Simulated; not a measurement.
# Dielectric function and optical constants of BeSe, part 2 of 2

Aim: the dielectric function of BeSe, and the optical constants that follow from it. The cell comes from an older database entry, whose edges can differ from later determinations, mostly by under a per cent.

DFT, PBE, plane-wave PAW, default files, scalar-relativistic, independent-particle optical response without local fields.

So far. Step 2 (Ground state and bands): There is a gap, 2.54 eV on the path, so no carriers' term is needed. The cell is left with a pressure of 5.4 GPa, as it stands unrelaxed at this level.

The database entry behind the starting cell differs from later determinations by our own check (about 1.3 % short), so it need not match the best structure at ambient conditions.

### 3. Spectrum

With the density converged, the vertical transitions are summed over the zone.

This step: DFT, PBE, plane-wave PAW, default files, scalar-relativistic, independent-particle optical response without local fields.

File input.yaml:

```yaml
crystal:
  lattice:
    - [0.0, 2.535, 2.535]
    - [2.535, 0.0, 2.535]
    - [2.535, 2.535, 0.0]
  atoms:
    - { symbol: Se, position: [0.75, 0.75, 0.75] }
    - { symbol: Be, position: [0.0, 0.0, 0.0] }
kpoints:
  mp_grid: { grid: [8, 8, 8] }
scf:
  occupations: { method: fixed }
hamiltonian:
  xc: pbe
  pseudopotentials: { kind: paw }
output:
  optics:
    e_range: [0, 22]
    de: 0.05
    sigma: 0.15
    nscf_kmesh: { grid: [12, 12, 12] }
    bands: { spectra_wanted_up_to: 22 }
```

Run with:

```bash
> dft run input.yaml --threads 4 --pin off --max-ram 8192MiB --backend cpu --events-out ev --progress --plain --runs-dir out
```

Numbers of over 12 decimals in the logs are rounded to 6 here.

Output:

```text
[...]
Crystal: 2 atoms, lattice volume = 32.581 Å³
Basis set: ecut = 420 eV, 609 PW (Γ)
Bands: 13, of which v1, the nominal top of the filled ones, is band 9 counted from 1 (8 counted from 0)
Symmetry: 24 space group operations
[...]
k-points: 29 of 512 (time reversal used)
[...]
SCF iter   1: F=—  HF=-5563.403468 eV  |F-HF|=—  |Δ(HF+E_count)|=         —  Δρ=5.00e-4  dr2=5.41e-5  ethr=1.77e-3  ⟨swp⟩=5.0  Hψ=1989  notcnv=0  defer=44
[...]
SCF iter   7: F=-5563.403486 eV  HF=-5563.403486 eV  |F-HF|=8.19e-12  |Δ(HF+E_count)|=  1.47e-10  Δρ=1.26e-7  dr2=7.60e-12  ethr=1.00e-12  ⟨swp⟩=3.1  Hψ=1635  notcnv=0
SCF 1 converged in 7 iterations: F = -5563.403486 eV  dr2 = 7.60e-12
[...]
NSCF: frozen V_eff on 72 k-points
[...]
output.optics: what the bands over the 29 summed would add to eps1, eps2 and the energy-loss function is held between a lower and an upper bound (6 Lanczos steps). eps1, eps2 and their loss function (loss_summed_bands) are given on every row as the summed bands alone make them. Along an axis, on a row where the two bounds hold the loss function to about 1 % of the greater of itself and 0.5 % of |1/eps|, its cell (loss_completed) is given, with the completed eps1 and eps2 that it is formed of (a cell that is left empty reads nan in the table and null in the record). The two bounds hold it so along every axis on all 441 rows up to 22.000 eV. [rest of the remark cut]
SCF converged after 7 iterations
Free energy (F): -5563.403486 eV
[...]
Internal energy: -5563.403486 eV  (E = F + TS)
E sigma→0 (E₀):  -5563.403486 eV
Fermi energy:    7.557423 eV
[...]
--- Band table (eV; the first three rows and the last of 29) ---
  k-point 0: bands = [... 5 lower, -6.5331, 7.5574, 7.5574, 7.5574, 12.2522, 12.5712, 12.5712, 12.5712]
  k-point 1: bands = [... 5 lower, -6.3695, 6.1921, 7.3309, 7.3309, 12.2837, 12.9413, 12.9413, 13.9371]
  k-point 2: bands = [... 5 lower, -5.9221, 4.0055, 6.8904, 6.8904, 12.1859, 13.5084, 13.5084, 16.1998]
  k-point 28: bands = [... 5 lower, -4.5381, 2.9728, 3.5209, 4.0552, 13.7535, 14.8454, 14.9483, 15.8374]
```

Elapsed: 2.6 s, on 4 threads of AMD EPYC 9R45, shared host; peak memory 0.63 GiB; 9 s of CPU time.

This step gave:

* electronic dielectric constant ε∞, mean over x, y and z (by symmetry where fewer were run): 6.524
* absorption onset, first axis (α over 10⁴ cm⁻¹, or the direct gap if that lies higher): 4.695 eV
* main peak of Im epsilon, first axis: 6.314 eV
* least direct gap on the mesh: 4.695 eV
* bands summed: 29
* spectra valid up to: 34.03 eV
* program's estimate of the k-sum error in Im epsilon: 0.07 %
* electrons in the f-sum: 8.561

The Im ε, any direction by photon energy; read off at these points:

```
photon energy (eV)  Im ε, any direction
              4.00                    0
              4.50               0.0184
              5.00                 3.65
              5.50                 12.4
              6.00                 19.3
              6.30                 27.8
              6.50                 21.1
              7.00                 13.0
              7.50                 11.1
              8.00                 8.00
              8.50                 5.94
              9.00                 4.41
              9.50                 3.38
             10.00                 2.60
             10.50                 2.05
             11.00                 2.16
             11.50                 1.73
             12.00                 1.47
             12.50                 1.41
             13.00                 1.19
             13.50                0.986
             14.00                0.868
             14.50                0.766
             15.00                0.638
             15.50                0.597
             16.00                0.585
             16.50                0.500
             17.00                0.472
             17.50                0.460
             18.00                0.406
             18.50                0.380
             19.00                0.388
             19.50                0.332
             20.00                0.264
             20.50                0.250
             21.00                0.214
             21.50                0.148
             22.00                0.102
```

Table of Re ε, any direction by photon energy:

photon energy (eV), Re ε, any direction and a bar from the least value:
```
        0        6.5 ################
        1        6.7 ################
        2        7.1 #################
        3        8.0 ##################
        4       10.0 #####################
        5       17.1 ##############################
        6       13.9 ##########################
        7       -1.3 #####
        8       -5.3 
        9       -4.3 #
       10       -3.1 ###
       11       -2.2 ####
       12       -1.7 #####
       13       -1.4 #####
       14       -1.0 ######
       15       -0.7 ######
       16       -0.5 ######
       17       -0.3 #######
       18       -0.2 #######
       19       -0.1 #######
       20        0.0 #######
       21        0.1 #######
       22        0.2 #######
```

Loss function −Im 1/ε at q → 0, any direction against energy loss; read off at these points:

```
energy loss (eV)  loss function −Im 1/ε at q → 0, any direction
             4.0                                              0
             5.0                                         0.0120
             6.0                                         0.0340
             7.0                                         0.0765
             8.0                                         0.0871
             9.0                                          0.117
            10.0                                          0.159
            11.0                                          0.227
            12.0                                          0.296
            13.0                                          0.360
            14.0                                          0.497
            15.0                                          0.672
            16.0                                           1.00
            17.0                                           1.51
            18.0                                           2.04
            19.0                                           2.52
            20.0                                           3.75
            21.0                                           4.14
            21.4                                           4.48
            22.0                                           1.85
```

Values under 1 per cm are given as 1. Absorption coefficient, any direction against photon energy:

```
photon energy (eV)  absorption coefficient, any direction (1/cm)
              0.00                                             1
              1.00                                             1
              2.00                                             1
              3.00                                             1
              4.00                                             1
              5.00                                         2.2e5
              6.00                                         1.4e6
              7.00                                         1.9e6
              8.00                                         2.2e6
              9.00                                         2.1e6
             10.00                                         1.9e6
             11.00                                         1.8e6
             12.00                                         1.7e6
             13.00                                         1.7e6
             14.00                                         1.5e6
             15.00                                         1.4e6
             16.00                                         1.3e6
             17.00                                         1.1e6
             18.00                                         1.0e6
             19.00                                         9.2e5
             20.00                                         7.7e5
             21.00                                         5.8e5
             22.00                                         2.4e5
```

Table of refractive index n and extinction k by photon energy:

```
photon energy (eV)      n      k
                 0   2.55      0
                 1   2.58      0
                 2   2.66      0
                 3   2.82      0
                 4   3.16      0
                 5   4.15  0.440
                 6   4.34   2.22
                 7   2.42   2.67
                 8   1.47   2.73
                 9  0.966   2.28
                10  0.686   1.89
                11  0.663   1.63
                12  0.526   1.40
                13  0.471   1.26
                14  0.403   1.08
                15  0.345  0.925
                16  0.370  0.791
                17  0.361  0.655
                18  0.361  0.562
                19  0.407  0.476
                20  0.346  0.382
                21  0.390  0.275
                22  0.472  0.108
```

From ε follow the optical constants at some laser and lamp lines:

```
wavelength (nm)     n      k  R (%)        1/α
           1550  2.57  0.000   19.3  over 1 mm
           1064  2.59  0.000   19.6  over 1 mm
            800  2.62  0.000   20.0  over 1 mm
            532  2.70  0.000   21.1  over 1 mm
            405  2.84  0.000   22.9  over 1 mm
            365  2.93  0.000   24.1  over 1 mm
            193  3.33  3.745   59.4     4.1 nm
```

Rows near the edge hang on the gap, which this functional as a rule makes too small, and phonon-assisted absorption is left out.

A film 1 µm thick would pass 65 % of daylight and look colourless, dimmed by reflection in transmission (x = 0.315, y = 0.332).

The f-sum over the summed bands holds 8.6 of the cell's 18 electrons outside the frozen cores, 12 of which lie in bands more than 12 eV below the Fermi level, whose transitions come at higher energies. Up to 22 eV the strength has a mean oscillator energy of 7.6 eV, close to the main peak.

### 4. Static response with local fields

A static field by perturbation theory: the induced potential is included, and the Born charges come with it.

This step: DFT, PBE, plane-wave PAW, default files, scalar-relativistic, static field response by perturbation theory with local fields.

input.yaml, the sections that differ from step 3:

```yaml
dielectric: {}
# crystal, kpoints, scf, hamiltonian: as in step 3
# output: removed
```

Output:

```text
[...]
Crystal: 2 atoms, lattice volume = 32.581 Å³
Basis set: ecut = 420 eV, 609 PW (Γ), exchange–correlation on 48×48×48 points (8 copies of the dense FFT grid, shifted against one another)
Bands: 13, of which v1, the nominal top of the filled ones, is band 9 counted from 1 (8 counted from 0)
Symmetry: 24 space group operations
k-points: 95 of 512 (irreducible under 4 space group operations, time reversal used)
[...]
SCF iter   1: F=—  HF=-5563.403503 eV  |F-HF|=—  |Δ(HF+E_count)|=         —  Δρ=5.01e-4  dr2=5.37e-5  ethr=1.77e-3  ⟨swp⟩=5.0  Hψ=6517  notcnv=0  defer=155
[...]
SCF iter   7: F=-5563.403514 eV  HF=-5563.403514 eV  |F-HF|=1.09e-11  |Δ(HF+E_count)|=  1.82e-11  Δρ=1.56e-7  dr2=1.19e-11  ethr=1.00e-12  ⟨swp⟩=4.0  Hψ=4694  notcnv=0
SCF 1 converged in 7 iterations: F = -5563.403514 eV  dr2 = 1.19e-11
[...]
DFPT response loops at Γ: preconditioner auto → none (the input reference at scf.mixing.eps_inf says where Resta's filter doesn't serve); β = 0.50; Broyden in place of MSR1
── the response to a field inside a basis, on 8×8×8 k-points: an SCF that follows is theirs, and a resumed run solves both again ──
Bands: 10, of which v1, the nominal top of the filled ones, is band 9 counted from 1 (8 counted from 0)
k-points: 60 of 512 (irreducible under 6 space group operations, time reversal used)
[...]
Eigensolver: Dense (60 Hₖ)
SCF iter   1: F=—  HF=-5563.402564 eV  |F-HF|=—  |Δ(HF+E_count)|=         —  Δρ=7.49e-5  dr2=5.12e-7  ethr=1.00e-1
[...]
SCF iter   3: F=-5563.402565 eV  HF=-5563.402565 eV  |F-HF|=5.85e-8  |Δ(HF+E_count)|=   4.68e-7  Δρ=1.43e-5  dr2=2.31e-8  ethr=8.24e-10
SCF 1 converged in 3 iterations: F = -5563.402565 eV  dr2 = 2.31e-8
[...]
SCF converged after 7 iterations
Free energy (F): -5563.403514 eV
[...]
Internal energy: -5563.403514 eV  (E = F + TS)
E sigma→0 (E₀):  -5563.403514 eV
Fermi energy:    7.557389 eV
[...]
--- Band table (eV; the first three rows and the last of 95) ---
  k-point 0: bands = [... 5 lower, -6.5331, 7.5574, 7.5574, 7.5574, 12.2522, 12.5712, 12.5712, 12.5712]
  k-point 1: bands = [... 5 lower, -6.3696, 6.1921, 7.3309, 7.3309, 12.2837, 12.9413, 12.9413, 13.9370]
  k-point 2: bands = [... 5 lower, -5.9222, 4.0054, 6.8904, 6.8904, 12.1859, 13.5084, 13.5084, 16.1998]
  k-point 94: bands = [... 5 lower, -4.5382, 2.9728, 3.5209, 4.0552, 13.7535, 14.8454, 14.9483, 15.8374]
--- Dielectric response (ions clamped): 3 representative field directions + reference, inside a basis on a mesh of 512 k-points (Σ response iterations 15) ---
  ε∞ (high-frequency dielectric tensor):
        6.082991     0.000000    -0.000000
        0.000000     6.082991     0.000000
       -0.000000     0.000000     6.082991
  Born effective charges Z* (e; rows j = field, columns β = displacement):
    site 0:
        -1.47912   -0.00000   -0.00000
         0.00000   -1.47912   -0.00000
         0.00000   -0.00000   -1.47912
    site 1:
         1.47912    0.00000    0.00000
        -0.00000    1.47912    0.00000
        -0.00000    0.00000    1.47912
  Z* charge neutrality: 3.919e-5 e pre-enforcement
  solved inside a basis spanned on kpoints, on 8×8×8 k-points, its susceptibility summed on 12×12×12: ε∞ is read to err by 1.6e-2, Z* by 1.7e-2 e (field_mesh: kpoints solves on kpoints); Z* is corrected for what the basis lacks
```

It took 3.2 s on 4 threads; peak memory 0.48 GiB; 11 s of CPU time.

Read-outs, printed or worked out from the files:

| Quantity | Value |
| --- | --- |
| electronic dielectric constant ε∞, mean over x, y and z (by symmetry where fewer were run) | 6.083 |

ε∞ with local fields:

```
6.08 0.00 0.00
0.00 6.08 0.00
0.00 0.00 6.08
```

Diagonal elements. Born, by row:

```
atom  Z*xx (e)  Z*yy (e)  Z*zz (e)
 Se1    -1.479    -1.479    -1.479
 Be2     1.479     1.479     1.479
```

Mean Born charges are Se -1.48 and Be +1.48, against formal valences of -2 and +2. They fall short of the ionic values, as in covalent bonds.

### 5. Outcome

| Property | Result |
| --- | --- |
| gap on the path | 2.54 eV |
| least direct gap on the path | 4.69 eV |
| electronic dielectric constant ε∞, mean over x, y and z (by symmetry where fewer were run) (independent particles) | 6.52 |
| absorption onset, first axis (α over 10⁴ cm⁻¹, or the direct gap if that lies higher) | 4.69 eV |
| main peak of Im epsilon, first axis | 6.31 eV |
| electronic dielectric constant ε∞, mean over x, y and z (by symmetry where fewer were run) (static response with local fields) | 6.08 |

**Reading.** At this level (PBE, independent particles) BeSe has ε∞ = 6.52 (6.08 with local fields) and n = 2.57 at 1550 nm; absorption sets in near 4.7 eV, and Im ε peaks at 6.3 eV. The gap is indirect (2.54 eV), so absorption without phonons can begin only at the direct gap of 4.69 eV. Lines 0.15 eV wide carry a tail of absorption under the direct gap, past the threshold already at 4.60 eV. Absorption passes 10⁴ cm⁻¹ from the direct gap on, 4.69 eV, in the ultraviolet, so the visible is passed, but for phonon-assisted absorption over the indirect gap, which is left out. Distinct maxima of Im ε, read by a parabola through the highest points, lie at 6.31 eV (28) and 7.14 eV (14). The f-sum over the summed bands holds 8.6 of the cell's 18 electrons outside the frozen cores, 12 of which lie in bands more than 12 eV below the Fermi level, whose transitions come at higher energies. Up to 22 eV the strength has a mean oscillator energy of 7.6 eV, close to the main peak. A film 1 µm thick would pass 65 % of daylight and look colourless, dimmed by reflection in transmission (x = 0.315, y = 0.332). With local fields and the functional's kernel the static response is 6.08 against 6.52 for independent particles (-7 %). In the base spectrum excitons and phonon-assisted transitions are missing, and so are local fields; PBE gaps are as a rule too small, which pulls the onset down and ε∞ up. In the base run ε includes the program's bounded estimate of what the bands above those summed add.

[Logs are printed without paths, hosts, clocks, repeated set-up lines and the standing remarks that a program may print on its own settings, such as how far it seeks lower states.]

[Hosts, paths, dates, database ids (printed as entryN), source tags and the programs' standing remarks are cut or masked in the printed files.]
